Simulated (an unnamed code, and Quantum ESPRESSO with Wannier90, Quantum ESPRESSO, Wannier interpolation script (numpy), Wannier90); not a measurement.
**FeGe in the unnamed code and in Quantum ESPRESSO with Wannier90**

Aim: run one cell of FeGe through two programs and see how far the Hall conductivities agree.

Calculated with the unnamed code, and Quantum ESPRESSO with Wannier90; PBE, plane waves, spinors with spin–orbit coupling; Wannier interpolation.

The database entry behind the starting cell differs from later determinations by our own check (about 0.2 % short), so it need not match the best structure at ambient conditions.

## (1) The structure

Symmetry: P2_13, No. 198, cubic system. Conventional cell: a = 4.689 Å, b = 4.689 Å, c = 4.689 Å, α = 90.00°, β = 90.00°, γ = 90.00°. Nearest to Fe lie 7 Ge at 2.38 to 2.64 Å. Nearest to Ge lie 7 Fe at 2.38 to 2.64 Å. Farther neighbours are not listed.

The cell is taken from the Crystallography Open Database. 

## (2) The state with spin–orbit coupling, the unnamed code

Without spin–orbit coupling the anomalous Hall conductivity of a collinear magnet vanishes, so the run uses two-component states. It also sets the energy scale for the windows of the Wannier step. With the coupling on, the direction of the moments lowers the symmetry and decides which components may be finite. A path through the zone is solved too, as a test for the model.

Starting order: parallel moments, majority spin along (0.00, 0.00, 1.00).

Input file input.yaml:

```yaml
crystal:
  lattice:
    - [4.689, 0.0, 0.0]
    - [0.0, 4.689, 0.0]
    - [0.0, 0.0, 4.689]
  atoms:
    - { symbol: Fe, position: [0.135, 0.135, 0.135], spin: 2.8, spin_axis: [0.0, 0.0, 1.0] }
    - { symbol: Fe, position: [0.365, 0.865, 0.635], spin: 2.8, spin_axis: [0.0, 0.0, 1.0] }
    - { symbol: Fe, position: [0.635, 0.365, 0.865], spin: 2.8, spin_axis: [0.0, 0.0, 1.0] }
    - { symbol: Fe, position: [0.865, 0.635, 0.365], spin: 2.8, spin_axis: [0.0, 0.0, 1.0] }
    - { symbol: Ge, position: [0.842, 0.842, 0.842] }
    - { symbol: Ge, position: [0.658, 0.158, 0.342] }
    - { symbol: Ge, position: [0.342, 0.658, 0.158] }
    - { symbol: Ge, position: [0.158, 0.342, 0.658] }
kpoints:
  mp_grid: { grid: [4, 4, 4] }
  band_path:
    path:
      - [0.0, 0.0, 0.0]
      - [0.0, 0.5, 0.0]
      - [0.5, 0.5, 0.0]
      - [0.0, 0.0, 0.0]
      - [0.5, 0.5, 0.5]
      - [0.0, 0.5, 0.0]
    npoints: 15
scf:
  occupations: { method: fermi_dirac, width: 0.05 }
  n_extra_bands: 58
  max_iter: 120
  lower_state_search: "off"
hamiltonian:
  xc: pbe
  pseudopotentials: { kind: nc_fr }
magnetization:
  noncollinear: true
  spin_orbit: true
basis:
  ecutwfc: 860.0
output:
  write_bands: true
  eigenvalues: true
checkpoint:
  write: ck
```

On the command line:

```bash
$ dft run input.yaml --threads 8 --pin off --max-ram 24576MiB --backend cpu --events-out ev --progress --plain --runs-dir out
```

Numbers of over 12 decimals in the logs are rounded to 6 here.

Log:

```text
Warning: basis.ecutwfc = 860 eV is below the records' recommended 1224.512381 eV, and the density's cutoff is lower with it unless basis.ecutrho_ratio is high enough to keep the records' density cutoff: compare with a run at a higher cutoff
scf.n_extra_bands = 58 over 120 filled bands (N_el = 120.0): the run solves 178 bands
Engine: dft, aarch64-unknown-linux-gnu
Pseudopotentials: kind: nc_fr
[...]
k-point 0: bands = [... 116 lower, 17.2631, 17.2776, 17.8849, 17.9005, 17.9177, 18.0560, 18.0575, 18.7383, ... 54 higher]
  k-point 1: bands = [... 116 lower, 17.1244, 17.5154, 17.7384, 17.9546, 18.0562, 18.0957, 18.2263, 18.4797, ... 54 higher]
  k-point 2: bands = [... 116 lower, 17.1038, 17.1443, 17.7683, 17.7949, 18.0426, 18.0880, 18.3816, 18.3917, ... 54 higher]
  k-point 35: bands = [... 116 lower, 17.3332, 17.3332, 17.4003, 17.4003, 17.5400, 17.5400, 17.7360, 17.7360, ... 54 higher]
[key lines of the parts left out:]
SCF converged after 21 iterations
Magnetization: |M| = 4.5620 μB,  M = (-0.0000, +0.0000, +4.5620) μB
Free energy (F): -23356.712424 eV
Fermi energy:    17.716231 eV
```

The job ended after 5.5 min (8 threads of Arm Neoverse V1, shared host; peak memory 6.8 GiB).

This step gave:

```
Fermi energy  : 17.72 eV
magnetization : 4.562 μB
```

The run ends ferromagnetic, in the typed pattern.

The cutoff lies under the one recommended for these potentials, to save time; total energies need not be converged at it.

## (3) Wannier functions

The dense sums are done on a tight-binding model made from this coarse mesh. The frozen window covers the Fermi energy, where the model has to be best; the outer window reaches high to give the trial orbitals states to project on.

Trial orbitals: Fe 4s, Fe 4p, Fe 3d, Ge 4s and Ge 4p (104 spinor functions). The windows are counted from the Fermi energy of the run before: outer to 45.3 eV above it, frozen to 2.0 eV.

input.yaml, the sections that differ from step 2:

```yaml
kpoints:
  mp_grid: { grid: [4, 4, 4] }
checkpoint:
  read: ck
  post_process_only: true
output:
  wannier:
    kmesh: [3, 3, 3]
    projections:
      - { species: Fe, l: s, shell: 4 }
      - { species: Fe, l: p, shell: 4 }
      - { species: Fe, l: d, shell: 3 }
      - { species: Ge, l: s, shell: 4 }
      - { species: Ge, l: p, shell: 4 }
    seedname: w
    disentanglement:
      window: [4.19, 62.98]
      frozen_window: [4.19, 19.72]
      conv_tol: 1.0e-07
      mix: 1.0
    minimise: true
    stability_check: false
    conv_tol: 1.0e-05
    max_iter: 1500
    write_tb: true
    ahc: { kmesh: [9, 9, 9], sigma_tolerance_s_per_cm: 10.0 }
# crystal, scf, hamiltonian, magnetization, basis: as in step 2
```

Log:

```text
Warning: basis.ecutwfc = 860 eV is below the records' recommended 1224.512381 eV, and the density's cutoff is lower with it unless basis.ecutrho_ratio is high enough to keep the records' density cutoff: compare with a run at a higher cutoff
Fe: the file doesn't list 4p, so it is added from the neutral free atom
scf.n_extra_bands = 58 over 120 filled bands (N_el = 120.0): the run solves 178 bands
Engine: dft, aarch64-unknown-linux-gnu
[...]
Error: <dir> MLWF gauge products (tight-binding model / AHC scan) refused: spread minimisation did not converge (1500 line searches; its last line searches changed the spread by 2.9e-5 Å² at most; in the .spreads.toml file omega_d_ang2 is 9.827e-4 of an omega_total_ang2 of 7.581e1) — output.wannier.max_iter raises the budget of line searches: a rerun under a larger one that converges, or whose omega_d_ang2 + omega_od [...]
[key lines of the parts left out:]
Magnetization: |M| = 4.5620 μB,  M = (-0.0000, +0.0000, +4.5620) μB
Free energy (F): -23356.712424 eV
Fermi energy:    17.716231 eV
```

The job ended after 9.8 min (8 threads; peak memory 10 GiB).

The run ended with an error.

The program's message: “Error: <dir> MLWF gauge products (tight-binding model / AHC scan) refused: spread minimisation did not converge (1500 line searches; its last line searches changed the spread by 2.9e-5 Å² at most; in …”

The step ended without the program's own results. The overlaps were written before that, so the next step builds its model from them.

## (4) Berry-phase sums

The Berry curvature peaks sharply where spin–orbit coupling splits states near the Fermi energy, so the sum is repeated on finer meshes, and a temperature smooths the occupation step.

A script picks the subspace from the projections, lowers the spread by a short descent, and takes spin and orbital operators from the orthonormalised projections. Pairs of states closer than 0.02 eV are damped in the spin and orbital sums (the key broadening serves the optics alone). Meshes are rounded to multiples of the Wannier mesh, and the results are averaged over the point group, which imposes its zeros and equalities. The tops of the windows are set anew from the energies on the Wannier mesh. Vectors are given as (σ_yz, σ_zx, σ_xy). The axis is that of the majority spin, which the programs print as a positive magnetization (up less down electrons); the magnetic moment of electrons points against their spin, so papers that count along it give the other sign.

Input file berry.in:

```
seed = w
model = projections
fermi_energy = 17.71623
temperature = 300
threads = 8
electrons = 48
moments = 0.013 -0.011 1.212  -0.013 0.011 1.212  -0.013 -0.011 1.212  0.013 0.011 1.212  -0.000 0.000 -0.053  0.000 -0.000 -0.053  0.000 0.000 -0.053  -0.000 -0.000 -0.053
meshes = 15 15 15  30 30 30  45 45 45
reduce_mesh = true
outer_window = 4.19 62.60
frozen_window = 4.19 19.72
subspace_iterations = 15
spread_steps = 150
start = atomic
broadening = 0.05
plane = -0.5 -0.0 -0.5  1 0 0  0 0 1
plane_points = 61
node_window = 0.2
node_mesh = 10
tight_binding_limit = true
bands_file = bands.tsv
path = 0 0 0  0 0.5 0  0.5 0.5 0  0 0 0  0.5 0.5 0.5  0 0.5 0
check_window = 1.5
```

On the command line:

```bash
$ python berry.py berry.in
```

Log:

```text
Wannier interpolation of Berry-phase quantities

 bands 318, functions 104, k-points 27 (3 3 3), neighbours 6
 states in the outer window: 226 to 245; frozen: 57 to 59
 subspace: Omega_I = 67.9097 A^2 after 15 iterations; least singular value of the projections 1.37e-01; spread descent 150 steps; share on the trial orbitals 0.9849
 total spread 86.5410 A^2
   n      centre (A)                     spread (A^2)
   1    0.3462    0.2812    0.4445     0.8665
   2    0.3563    0.1651    0.5620     0.8697
   3    1.9983    4.4078    2.7890     0.8665
   4    1.9882    4.5239    2.9065     0.8697
   5    2.6907    2.0633    4.2445     0.8665
   6    2.7008    2.1794    4.1270     0.8697
[...]
sums are averaged over 4 operations of the point group (2 with time reversal)
 Fermi level of the model for 48 electrons at 300 K: 17.7196 eV (+3 meV from the typed one)

 bands on the path within 1.5 eV of the Fermi level: miss against the run's own, r.m.s. 22.0 meV, largest 187 meV (3188 levels)
 model ready after 143 s

 anomalous Hall conductivity at the Fermi level (S/cm)
   mesh            T = 0: yz          zx          xy    |  T: yz          zx          xy       seconds   points summed
   15   15   15          0.0         0.0     -2682.4  |         0.0         0.0      -249.3      19.8      3375
   30   30   30          0.0         0.0        43.8  |         0.0         0.0       -34.5      55.9      9720
   45   45   45          0.0         0.0       -31.8  |         0.0         0.0       -53.3     146.0     25920
 mesh 15 15 15: spin Hall z:xy x:yz y:zx      17.4     131.6     108.8; orbital    1595.4    1557.8    1594.5; Nernst   0.000   0.000   0.965
 mesh 30 30 30: spin Hall z:xy x:yz y:zx      16.8     107.0     128.1; orbital    1592.0    1556.6    1588.0; Nernst   0.000   0.000  -0.018
 mesh 45 45 45: spin Hall z:xy x:yz y:zx      19.1     102.4     119.9; orbital    1593.0    1555.5    1590.9; Nernst   0.000   0.000   0.303
 without the off-diagonal position elements, mesh 30 30 30, at T:         0.0         0.0       -34.7
 largest part removed by the averaging on the shifted mesh 15 15 15 (noise of model and mesh): ahc 43, shc 18, ohc 87

 at the Fermi level, T = 300 K: states below 48.000, density of states 7.598 /eV a cell
 anomalous Nernst conductivity yz zx xy (A/(m K)):     0.000     0.000     0.303
 plasma energies xx yy zz (eV):    2.259    2.280    2.277
 spin moment of the model (muB):    0.000    0.000    4.701
 orbital moment about the atoms (muB):   0.0000   0.0000   0.2038
 spin Hall conductivity ((hbar/e) S/cm); rows current, columns field
   x         0.0        0.0        0.0
             0.0        0.0      102.4
             0.0       -2.4        0.0
   y         0.0        0.0       -5.2
             0.0        0.0        0.0
           119.9        0.0        0.0
   z         0.0       19.1        0.0
           -11.7        0.0        0.0
             0.0        0.0        0.0
 orbital (atom-centred) Hall conductivity ((hbar/e) S/cm); rows current, columns field
   x         0.0        0.0        0.0
             0.0        0.0     1555.5
             0.0    -1718.3        0.0
   y         0.0        0.0    -1712.5
             0.0        0.0        0.0
          1590.9        0.0        0.0
   z         0.0     1593.0        0.0
         -1792.6        0.0        0.0
             0.0        0.0        0.0
 Berry curvature dipole D_ab:   0.0100   0.0000   0.0000   0.0000   0.0092   0.0000   0.0000   0.0000  -0.0084

[...]
curvature map on 61 x 61 points: largest |Omega| x y z (A^2)      214.6      687.5      752.6

 touching points of neighbouring bands within 0.2 eV: 40 found (71 s; the search isn't exhaustive)
    k (fractional)              lower band  E-EF (eV)  Chern number
  -0.4983  -0.3019  -0.4331       51       0.013 line or unresolved
   0.3012  -0.3968   0.3325       48      -0.114 line or unresolved
  -0.4853   0.2244   0.0493       47      -0.138 line or unresolved
  -0.4199   0.3031  -0.4888       48      -0.200 line or unresolved
   0.4630   0.1256   0.3510       49       0.126 line or unresolved
   0.4310  -0.4998  -0.4553       51      -0.091 line or unresolved
  -0.3017   0.3957   0.3313       48      -0.114 line or unresolved
  -0.2541   0.4575   0.4987       51       0.036 line or unresolved
   0.3894  -0.4908  -0.1461       51       0.117 line or unresolved
   0.4254  -0.4637   0.1133       51       0.113 line or unresolved
   0.1155  -0.4957  -0.3514       49       0.119 line or unresolved
  -0.0320   0.4824   0.4307       51       0.121 line or unresolved
   0.0793  -0.4992   0.3872       51       0.135 line or unresolved
   0.1259  -0.4955   0.3406       49       0.120 line or unresolved
   0.4152  -0.4950  -0.0132       50       0.125 line or unresolved
   0.4993   0.0028  -0.1775       47      -0.069 line or unresolved
   0.3359  -0.1125   0.4467       50       0.141 line or unresolved
  -0.4982   0.2874  -0.2332       49       0.105 line or unresolved
  -0.1182  -0.0585   0.2271       48       0.187 line or unresolved
  -0.3382  -0.2870   0.3191       48      -0.079 line or unresolved
  -0.3392   0.2861   0.3174       48      -0.078 line or unresolved
  -0.4207   0.4814  -0.0627       50       0.118 line or unresolved
   0.3634  -0.4964  -0.1482       49       0.122 line or unresolved
   0.3241  -0.4976   0.3869       49      -0.174 line or unresolved
  -0.3392   0.4991   0.0546       49       0.160 line or unresolved
   0.4859  -0.2078  -0.0420       47      -0.110 line or unresolved
  -0.4162  -0.4919   0.0359       51       0.129 line or unresolved
   0.3389  -0.2870   0.3169       48      -0.078 line or unresolved
   0.3464   0.3988  -0.3896       50      -0.060 line or unresolved
  -0.3773  -0.3805  -0.2996       51       0.095 line or unresolved
  -0.0830   0.4014   0.4936       50       0.119 line or unresolved
   0.4133   0.0000  -0.4976       50       0.114 line or unresolved
  -0.4994  -0.0078   0.1630       47      -0.056 line or unresolved
  -0.2958   0.0006   0.4333       49       0.170 line or unresolved
  -0.4995   0.0097  -0.4038       49       0.142 line or unresolved
  -0.2803   0.3289  -0.2870       48      -0.050 line or unresolved
  -0.1927   0.2107  -0.1956       49       0.088       -1
   0.4086   0.4967   0.0253       49       0.123 line or unresolved
   0.0021  -0.4154   0.4937       50       0.124 line or unresolved
  -0.1570  -0.4006   0.3069       49       0.098 line or unresolved

 done after 529 s
```

It took 8.8 min on 8 threads; peak memory 1.5 GiB; 41 min of CPU time.

The model follows the run's bands within 1.5 eV of the Fermi energy to 22 meV r.m.s. and 187 meV at worst, inside the 50 and 400 meV that were set as limits.

On the meshes from coarse to fine the Hall conductivity along the spin axis at 300 K reads -249, -35 and -53 S/cm. The last step changes it by about 35 %, so the sum is not converged.

On the meshes from coarse to fine the spin Hall component z:xy at 300 K reads 17, 17 and 19 (hbar/e) S/cm. The value is small, and the last step changes it by about 2.

T = 300 K, mesh [45, 45, 45]. Anomalous Hall conductivity, xy against shift of the Fermi energy, zero at the neutral filling:

shift of the Fermi energy (eV), anomalous Hall conductivity, xy (S/cm) and a bar from the least value:
```
    -1.50        190 ##############################
    -1.40        -74 #####################
    -1.30       -189 ##################
    -1.20        151 #############################
    -1.10        145 #############################
    -1.00       -174 ##################
    -0.90       -161 ###################
    -0.80       -192 ##################
    -0.65       -731 
    -0.55       -525 #######
    -0.45       -349 ############
    -0.35       -447 #########
    -0.25       -345 #############
    -0.15       -139 ###################
    -0.05        -34 #######################
     0.00        -53 ######################
     0.05        -78 #####################
     0.15        -30 #######################
     0.25         -6 ########################
     0.35        -46 ######################
     0.45       -115 ####################
     0.55       -121 ####################
     0.65       -131 ####################
     0.80       -141 ###################
     0.90        -85 #####################
     1.00        -82 #####################
     1.10        -94 #####################
     1.20        -82 #####################
     1.30        -45 ######################
     1.40        -72 #####################
     1.50        -98 #####################
```

T = 300 K, mesh [45, 45, 45]. Spin Hall conductivity, z:xy against shift of the Fermi energy, zero at the neutral filling:

shift of the Fermi energy (eV), spin Hall conductivity, z:xy ((hbar/e) S/cm) and a bar from the least value:
```
    -1.50       -148 ############
    -1.35       -177 ##########
    -1.20        -82 ################
    -1.05        -58 ##################
    -0.95       -119 ##############
    -0.80       -150 ############
    -0.65       -325 
    -0.50       -150 ############
    -0.35       -156 ###########
    -0.20        -55 ##################
    -0.05         17 #######################
     0.00         19 #######################
     0.05         21 #######################
     0.20         26 ########################
     0.35         69 ###########################
     0.50         57 ##########################
     0.65         89 ############################
     0.80         84 ############################
     0.95         65 ##########################
     1.05         84 ############################
     1.20        107 #############################
     1.35        111 ##############################
     1.50        118 ##############################
```

## (5) SCF on spinors, Quantum ESPRESSO

The second program starts from the same cell and the same pattern of moments (typed as fractions of the valence charge, somewhat larger).

Starting order: parallel moments, majority spin along (0.00, 0.00, 1.00).

Input file scf.in:

```
&control
  calculation = 'scf', prefix = 'w', outdir = './tmp', pseudo_dir = './pseudo'
/
&system
  ibrav = 0, nat = 8, ntyp = 2
  ecutwfc = 68
  occupations = 'smearing', smearing = 'fd', degauss = 0.003675
  nbnd = 179
  noncolin = .true., lspinorb = .true.
  starting_magnetization(1) = 0.262, angle1(1) = 0.0000, angle2(1) = 0.0000
/
&electrons
  conv_thr = 1e-09, mixing_beta = 0.4, mixing_mode = 'plain', electron_maxstep = 100
/
CELL_PARAMETERS angstrom
 4.68900000 0.00000000 0.00000000
 0.00000000 4.68900000 0.00000000
 0.00000000 0.00000000 4.68900000
ATOMIC_SPECIES
 Fe 1.0 Fe.upf
 Ge 1.0 Ge.upf
ATOMIC_POSITIONS crystal
 Fe 0.13500000 0.13500000 0.13500000
 Fe 0.36500000 0.86500000 0.63500000
 Fe 0.63500000 0.36500000 0.86500000
 Fe 0.86500000 0.63500000 0.36500000
 Ge 0.84200000 0.84200000 0.84200000
 Ge 0.65800000 0.15800000 0.34200000
 Ge 0.34200000 0.65800000 0.15800000
 Ge 0.15800000 0.34200000 0.65800000
K_POINTS automatic
 4 4 4 0 0 0
```

On the command line:

```bash
$ OMP_NUM_THREADS=1 mpirun -n 8 pw.x -nk 8 -in scf.in > scf.out
```

Log:

```text
[excerpt: banner, timings and solver notes left out]
Program PWSCF v.7.5 starts
     bravais-lattice index     =            0
     lattice parameter (alat)  =       8.8609  a.u.
     unit-cell volume          =     695.7245 (a.u.)^3
     number of atoms/cell      =            8
     number of atomic types    =            2
     number of electrons       =       120.00
     number of Kohn-Sham states=          179
[...]
Called by *egterg:
     Called by h_psi:
     General routines
     Parallel routines
=------------------------------------------------------------------------------=
   JOB DONE.
=------------------------------------------------------------------------------=
=------------------------------------------------------------------------------=
   JOB DONE.
=------------------------------------------------------------------------------=
[key lines of the parts left out:]
total magnetization       =    -0.00    -0.00     4.57 Bohr mag/cell
!    total energy              =   -1716.92552702 Ry
the Fermi energy is    17.7160 ev
convergence has been achieved in  20 iterations
```

Read from the output:

| Property | Result |
| --- | --- |
| Fermi energy | 17.72 eV |
| magnetization | 0, 0, 4.57 μB |
| absolute magnetization | 5.91 μB |

The run ends ferromagnetic, in the typed pattern.

[end of part 1 of 2]

[Logs and program files are shortened in this print: banners, set-up blocks, solver, clock and traceback lines can be left out without a mark of their own.]

[Logs are printed without paths, hosts, clocks, repeated set-up lines and the standing remarks that a program may print on its own settings, such as how far it seeks lower states.]

[Hosts, paths, dates, database ids (printed as entryN), source tags and the programs' standing remarks are cut or masked in the printed files.]

[Where a cell is said to come from a database of computed structures, the database is the Materials Project.]

[Lattice constants of own cells that a recipe calls measured were typed without a cited source.]
